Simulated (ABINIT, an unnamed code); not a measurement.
# Sr2TaGaO6 (I4/m): changed settings of a GW run in ABINIT

A base run on Sr2TaGaO6 (I4/m), then changed inputs.

Method: LDA and many-body steps on it, plane waves, in ABINIT 10.8.3.

### 1. Set-up

Symmetry: I4/m, No. 87, tetragonal system. The conventional cell has a = 5.575 Å, b = 5.575 Å, c = 7.895 Å, α = 90.00°, β = 90.00°, γ = 90.00°. Nearest to Sr lie 12 O at 2.70 to 2.89 Å. Nearest to Ta lie 6 O at 1.97 to 1.98 Å. Nearest to Ga lie 6 O at 1.97 to 1.98 Å. O has 1 Ga at 1.97 Å and 1 Ta at 1.97 Å and 4 Sr at 2.79 Å nearest. Nearest to O lie 1 Ga at 1.98 Å and 1 Ta at 1.98 Å and 4 Sr at 2.70 to 2.89 Å. Farther neighbours and most contacts between anions are not listed.

The cell and positions come from the Crystallography Open Database and are kept as given unless a step says otherwise. Spin-orbit coupling is left out unless a step names it.

### 2. Screening, 2×2×2 mesh, 133 bands, screening to 114.3 eV

This step: ABINIT 10.8.3; RPA screening on LDA, plane waves, norm-conserving pseudopotentials.

The RPA dielectric matrix is built and inverted for each q.

Contents of run.abi:

```
acell 3*1.0 Angstrom
rprim 
  -2.787695000000 2.787695000000 3.947450000000
  2.787695000000 -2.787695000000 3.947450000000
  2.787695000000 2.787695000000 -3.947450000000
ntypat 4
znucl 38 73 31 8
natom 10
typat 1 1 2 3 4 4 4 4 4 4
xred 
  0.750000000000 0.250000000000 0.500000000000
  0.250000000000 0.750000000000 0.500000000000
  0.500000000000 0.500000000000 0.000000000000
  0.000000000000 0.000000000000 0.000000000000
  0.249900000000 0.249900000000 0.000000000000
  0.750100000000 0.750100000000 0.000000000000
  0.232700000000 0.267100000000 0.499800000000
  0.267100000000 0.767300000000 0.034400000000
  0.767300000000 0.732900000000 0.500200000000
  0.732900000000 0.232700000000 0.965600000000
pp_dirpath "pseudos"
pseudos "Sr.upf, Ta.upf, Ga.upf, O.upf"
ecut 62
ngkpt 2 2 2
nshiftk 1
shiftk 0 0 0
kptopt 1
chksymbreak 0
istwfk *1
occopt 1
irdwfk 1
optdriver 3
nband 133
ecuteps 4.2
inclvkb 2
awtr 1
symchi 1
indata_prefix "in"
outdata_prefix "out"
tmpdata_prefix "tmp"
```

Launch:

```bash
$ OMP_NUM_THREADS=1 mpirun -n 16 abinit run.abi > log
```

The program printed:

```text
.Version 10.8.3 of ABINIT. v10.8.2 released Aug 2026.

 Symmetries : space group I4/m (# 87); Bravais tI (body-center tetrag.)
[... echo of the input left out ...]
== DATASET  1 ==================================================================
-   mpi_nproc: 16, omp_nthreads: 1 (-1 if OMP is not activated)

--- !DatasetInfo
iteration_state: {dtset: 1, }
dimensions: {natom: 10, nkpt: 4, mband: 133, nsppol: 1, nspinor: 1, nspden: 1, mpw: 19339, }
cutoff_energies: {ecut:  62.0, pawecutdg:  -1.0, }
electrons: {nelect:   1.04000000E+02, charge:   0.00000000E+00, occopt:   1.00000000E+00, tsmear:   1.00000000E-02, }

 SCREENING: Calculation of the susceptibility and dielectric matrices

 Based on a program developped by R.W. Godby, V. Olevano, G. Onida, and L. Reining.
 Incorporated in ABINIT by V. Olevano, G.-M. Rignanese, and M. Torrent.
.Using double precision arithmetic ; gwpc =  8

[... cell and pseudopotentials left out ...]
--------------------------------------------------------------------------------

 ==== K-mesh for the wavefunctions ====
 Number of points in the irreducible wedge :     4
[... list of points left out ...]
 Together with  8 symmetry operations and time-reversal symmetry
 yields     8 points in the full Brillouin Zone.

 ==== Q-mesh for the screening function ====
 Number of points in the irreducible wedge :     4
[... list of points left out ...]
 Together with  8 symmetry operations and time-reversal symmetry
 yields     8 points in the full Brillouin Zone.

 setmesh: FFT mesh size selected  =    72x   72x   72
          total number of points  =       373248

 vcoul_init : cutoff-mode = AUXILIARY_FUNCTION
 q-points for optical limit:   1
     1)      0.000010    0.000020    0.000030

- screening: taking advantage of time-reversal symmetry
- Maximum band index for partially occupied states nbvw = 52
- Remaining bands to be divided among processors   nbcw = 81
- Number of bands treated by each node ~5

 Number of electrons calculated from density =  104.0000; Expected =  104.0000
 average of density, n =  0.125594
 r_s =    1.2387
 omega_plasma =   34.1854 [eV]

 calculating chi0 at frequencies [eV] :
  1    0.000000E+00    0.000000E+00
  2    0.000000E+00    3.418538E+01

--------------------------------------------------------------------------------
  q-point number  1        q = ( 0.000000, 0.000000, 0.000000) [r.l.u.]
--------------------------------------------------------------------------------
[... chi0 elements left out ...]
 For q-point:  0.000010 0.000020 0.000030
  dielectric constant =   4.9879
  dielectric constant without local fields =   5.5096

  Average fulfillment of the sum rule on Im[epsilon] for q-point    1 :     35.55  [%]
[... wings left out ...]
  q-point number  2        q = ( 0.500000, 0.000000, 0.000000) [r.l.u.]
--------------------------------------------------------------------------------
[... chi0 elements left out ...]
  Average fulfillment of the sum rule on Im[epsilon] for q-point    2 :     41.41  [%]

 [... 2 further q-points ...]
```

Elapsed: 80 s, on 16 MPI ranks of Arm Neoverse V2, shared host; peak memory 29 GiB.

Numbers from this step:

```
ε∞ with local fields, on this mesh, along the program's q direction : 4.988
the same without local fields                                       : 5.510
plasma frequency                                                    : 34.19 eV
plane waves in the screening matrix                                 : 331
```

Local fields lower ε∞ by 9 %. On a Γ-centred mesh this coarse the value itself is usually too large, while a short band sum pulls it down.

### 3. Base

The self-energy is evaluated for the states that the input lists, and the levels follow from it, in one-shot runs by the linearised quasiparticle equation.

This step: G0W0 on LDA, plane waves, norm-conserving pseudopotentials.

run.abi, as its differences from that of step 2:

```diff
@@ -31,8 +31,15 @@
 irdwfk 1
-optdriver 3
+optdriver 4
 nband 133
+gwcalctyp 0
+ecutsigx 62
+symsigma 1
+nkptgw 1
+kptgw 
+  0.0000000000 0.0000000000 0.0000000000
+bdgw 
+  51 54
 ecuteps 4.2
-inclvkb 2
-awtr 1
-symchi 1
+irdscr 1
+ppmodel 1
 indata_prefix "in"
```

The program printed:

```text
.Version 10.8.3 of ABINIT. v10.8.2 released Aug 2026.

 Symmetries : space group I4/m (# 87); Bravais tI (body-center tetrag.)
[... echo of the input left out ...]
== DATASET  1 ==================================================================
-   mpi_nproc: 16, omp_nthreads: 1 (-1 if OMP is not activated)

--- !DatasetInfo
iteration_state: {dtset: 1, }
dimensions: {natom: 10, nkpt: 4, mband: 133, nsppol: 1, nspinor: 1, nspden: 1, mpw: 19339, }
cutoff_energies: {ecut:  62.0, pawecutdg:  -1.0, }
electrons: {nelect:   1.04000000E+02, charge:   0.00000000E+00, occopt:   1.00000000E+00, tsmear:   1.00000000E-02, }

 SIGMA: Calculation of the GW corrections

 Based on a program developped by R.W. Godby, V. Olevano, G. Onida, and L. Reining.
 Incorporated in ABINIT by V. Olevano, G.-M. Rignanese, and M. Torrent.
.Using double precision arithmetic ; gwpc =  8

[... cell and pseudopotentials left out ...]
--------------------------------------------------------------------------------

 ==== K-mesh for the wavefunctions ====
 Number of points in the irreducible wedge :     4
[... list of points left out ...]
 Together with  8 symmetry operations and time-reversal symmetry
 yields     8 points in the full Brillouin Zone.

 ==== Q-mesh for screening function ====
 Number of points in the irreducible wedge :     4
[... list of points left out ...]
 Together with  8 symmetry operations and time-reversal symmetry
 yields     8 points in the full Brillouin Zone.

 vcoul_init : cutoff-mode = AUXILIARY_FUNCTION
 q-points for optical limit:   1
     1)      0.000010    0.000020    0.000030
 setmesh: FFT mesh size selected  =   120x  120x  120
          total number of points  =      1728000

 Number of electrons calculated from density =  104.0000; Expected =  104.0000
 average of density, n =  0.125594
 r_s =    1.2387
 omega_plasma =   34.1854 [eV]

 === KS Band Gaps ===
  >>>> For spin  1
   Minimum direct gap =   3.9803 [eV], located at k-point      :   0.0000  0.0000  0.0000
   Fundamental gap    =   3.9803 [eV], Top of valence bands at :   0.0000  0.0000  0.0000
                                       Bottom of conduction at :   0.0000  0.0000  0.0000
 SIGMA fundamental parameters:
 PLASMON POLE MODEL  1
 number of plane-waves for SigmaX                19339
 number of plane-waves for SigmaC and W            331
 number of plane-waves for wavefunctions         19339
 number of bands                                   133
 number of independent spin polarizations            1
 number of spinorial components                      1
 number of k-points in IBZ                           4
 number of q-points in IBZ                           4
 number of symmetry operations                       8
 number of k-points in BZ                            8
 number of q-points in BZ                            8
 number of frequencies for dSigma/dE                 9
 frequency step for dSigma/dE [eV]                0.25
 number of omega for Sigma on real axis              0
 max omega for Sigma on real axis  [eV]           0.00
 zcut for avoiding poles [eV]                     0.10

 EPSILON^-1 parameters (SCR file):
 dimension of the eps^-1 matrix on file            331
 dimension of the eps^-1 matrix used               331
 number of plane-waves for wavefunctions         19339
 number of bands                                   133
 number of q-points in IBZ                           4
 number of frequencies                               2
 number of real frequencies                          1
 number of imag frequencies                          1

 matrix elements of self-energy operator (all in [eV])

 Perturbative Calculation

--- !SelfEnergy_ee
iteration_state: {dtset: 1, }
kpoint     : [   0.000,    0.000,    0.000, ]
spin       : 1
KS_gap     :    3.980
QP_gap     :    5.546
Delta_QP_KS:    1.565
data: !SigmaeeData |
     Band     E0 <VxcDFT>   SigX SigC(E0)      Z dSigC/dE  Sig(E)    E-E0       E
       51   6.480 -19.904 -24.670   4.945   0.794  -0.259 -19.762   0.143   6.622
       52   6.480 -19.904 -24.670   4.945   0.794  -0.259 -19.762   0.143   6.622
       53  10.460 -17.219 -12.351  -2.833   0.839  -0.192 -15.511   1.708  12.168
       54  10.460 -17.219 -12.351  -2.833   0.839  -0.192 -15.511   1.708  12.168

== END DATASET(S) ==============================================================
================================================================================

 -outvars: echo values of variables after computation  --------
           etotal      0.0000000000E+00
            nband         133
             nkpt           4
          spgroup          87
 [... the other variables as echoed above ...]

 Calculation completed.
```

The job ended after 10 s (16 MPI ranks; peak memory 11 GiB; 2.7 min of CPU time).

This step gave:

- G0W0 gap on the points computed: 5.546 eV
- starting gap on the mesh: 3.980 eV
- k of the valence top: 0, 0, 0
- k of the conduction bottom: 0, 0, 0
- Z at the valence top: 0.794
- Z at the conduction bottom: 0.839
- least direct G0W0 gap on the computed points: 5.546 eV

The gap on the mesh goes from 3.98 eV to 5.55 eV, a correction of +1.57 eV.

### 4. A keyword of another program

run.abi, as its differences from that of step 3:

```diff
@@ -44,2 +44,3 @@
 ppmodel 1
+ecut_chi 100
 indata_prefix "in"
```

The program printed:

```text
.Version 10.8.3 of ABINIT. v10.8.2 released Aug 2026.

 Symmetries : space group I4/m (# 87); Bravais tI (body-center tetrag.)
================================================================================
 Values of the parameters that define the memory need of the present run
     intxc =       0    ionmov =       0      iscf =       7    lmnmax =       8
     lnmax =       8     mgfft =      80  mpssoang =       4    mqgrid =    3051
     natom =      10  nloc_mem =       1    nspden =       1   nspinor =       1
    nsppol =       1      nsym =       8    n1xccc =    2501    ntypat =       4
    occopt =       1   xclevel =       1
-    mband =         133        mffmem =           1         mkmem =           1
       mpw =       19339          nfft =      512000          nkpt =           4
================================================================================
  Rough estimation (10% accuracy) of disk space for files :
================================================================================

--------------------------------------------------------------------------------
------------- Echo of variables that govern the present computation ------------
--------------------------------------------------------------------------------
 -outvars: echo values of preprocessed input variables --------
            acell      1.8897261259E+00  1.8897261259E+00  1.8897261259E+00 Bohr

             bdgw          51      54
      chksymbreak           0
             ecut      6.20000000E+01 Hartree
          ecuteps      4.20000000E+00 Hartree
         ecutsigx      6.20000000E+01 Hartree
          ecutwfn      6.20000000E+01 Hartree
-          fftalg         312
           irdscr           1
           irdwfk           1

              ixc       -1012
[...]
npwwfn       19339
             nsym           8
           ntypat           4
              occ      2.000000  2.000000  2.000000  2.000000  2.000000  2.000000
                       2.000000  2.000000  2.000000  2.000000  2.000000  2.000000
                       2.000000  2.000000  2.000000  2.000000  2.000000  2.000000
                       2.000000  2.000000  2.000000  2.000000  2.000000  2.000000
[...]
2.000000  2.000000  2.000000  2.000000  0.000000  0.000000
   [... 12 further rows ...]
                       0.000000  0.000000  0.000000  0.000000  0.000000  0.000000
                       0.000000
        optdriver           4
            rprim     -2.7876950000E+00  2.7876950000E+00  3.9474500000E+00
[...]
spgroup          87

             xred      7.5000000000E-01  2.5000000000E-01  5.0000000000E-01
[...]
7.6730000000E-01  7.3290000000E-01  5.0020000000E-01
                       7.3290000000E-01  2.3270000000E-01  9.6560000000E-01
            znucl       38.00000   73.00000   31.00000    8.00000

================================================================================

 chkinp: Checking input parameters for consistency.

--- !ERROR
message: |
    Found token: `ECUT_CHI` in the input file.
    This name is not one of the registered input variable names (see
    Action: check your input file. Perhaps you mistyped the input variable,
    or specified "img", although this was not permitted for this input variable.

--- !ERROR
message: |
    Found token: `ECUT_CHI` in the input file.
    This name is not one of the registered input variable names (see
    Action: check your input file. Perhaps you mistyped the input variable,
    or specified "img", although this was not permitted for this input variable.

--- from the log ---
Found token: `ECUT_CHI` in the input file.
    This name is not one of the registered input variable names (see
    Action: check your input file. Perhaps you mistyped the input variable,
    or specified "img", although this was not permitted for this input variable.
```

Run time: 0.83 s. Hardware: 16 MPI ranks; peak memory 0.05 GiB.

The run stopped with an error after 0.83 s.

The program's words: Found token: `ECUT_CHI` in the input file. This name is not one of the registered input variable names (see Action: check your input file. Perhaps you mistyped the input variable, or specified "img", although this was not permitted for this input variable.

The fault put into this input: a keyword of another program.

### 5. The runs together

Times are wall times on 16 MPI ranks of Arm Neoverse V2, shared host, good to a factor of about two. A run's time includes the screening step that it read.

```
 run   mesh  bands  screening cutoff (eV)  DFT gap (eV)  gap on the mesh (eV)  direct (eV)  ε∞ used  time
base  2×2×2    133                  114.3         3.980                 5.546        5.546     4.99  90 s
```

### 6. Summary of results

```json
{"base": "5.546 eV", "known limits": "not at the basis limit; no spin-orbit coupling; coarse k mesh"}
```

Bands and cutoff are finite, so the gap is not at the basis limit. The miss can reach some tenths of an eV and take either sign; the mesh is an error of its own. In the G0W0 run levels were corrected at 1 k point alone, so a gap called «on the mesh» is the least over those, and an edge elsewhere would be missed. The 2×2×2 mesh is coarse for this cell, which bears on the long-range parts of exchange and screening. The many-body steps are scalar-relativistic: spin-orbit coupling is not in them.

[Paths, hosts, dates, memory and timing lines, banners, echoed tables and standing remarks are left out of the program output.]

[Logs are printed without paths, hosts, clocks, repeated set-up lines and the standing remarks that a program may print on its own settings, such as how far it seeks lower states.]

[Runs of the session that timed out or met a known fault of the program may be left out.]

[Hosts, paths, dates, database ids (printed as entryN), source tags and the programs' standing remarks are cut or masked in the printed files.]

[G0W0 gaps are taken among the corrected bands and points alone; a level outside them can change the order at an edge.]

[Where the unnamed code stands beside ABINIT at settings called matched, ABINIT's density can come from a denser mesh and the files from another edition; pairs whose starting gaps differed by over 0.03 eV were left out, so agreement reads better than it is.]
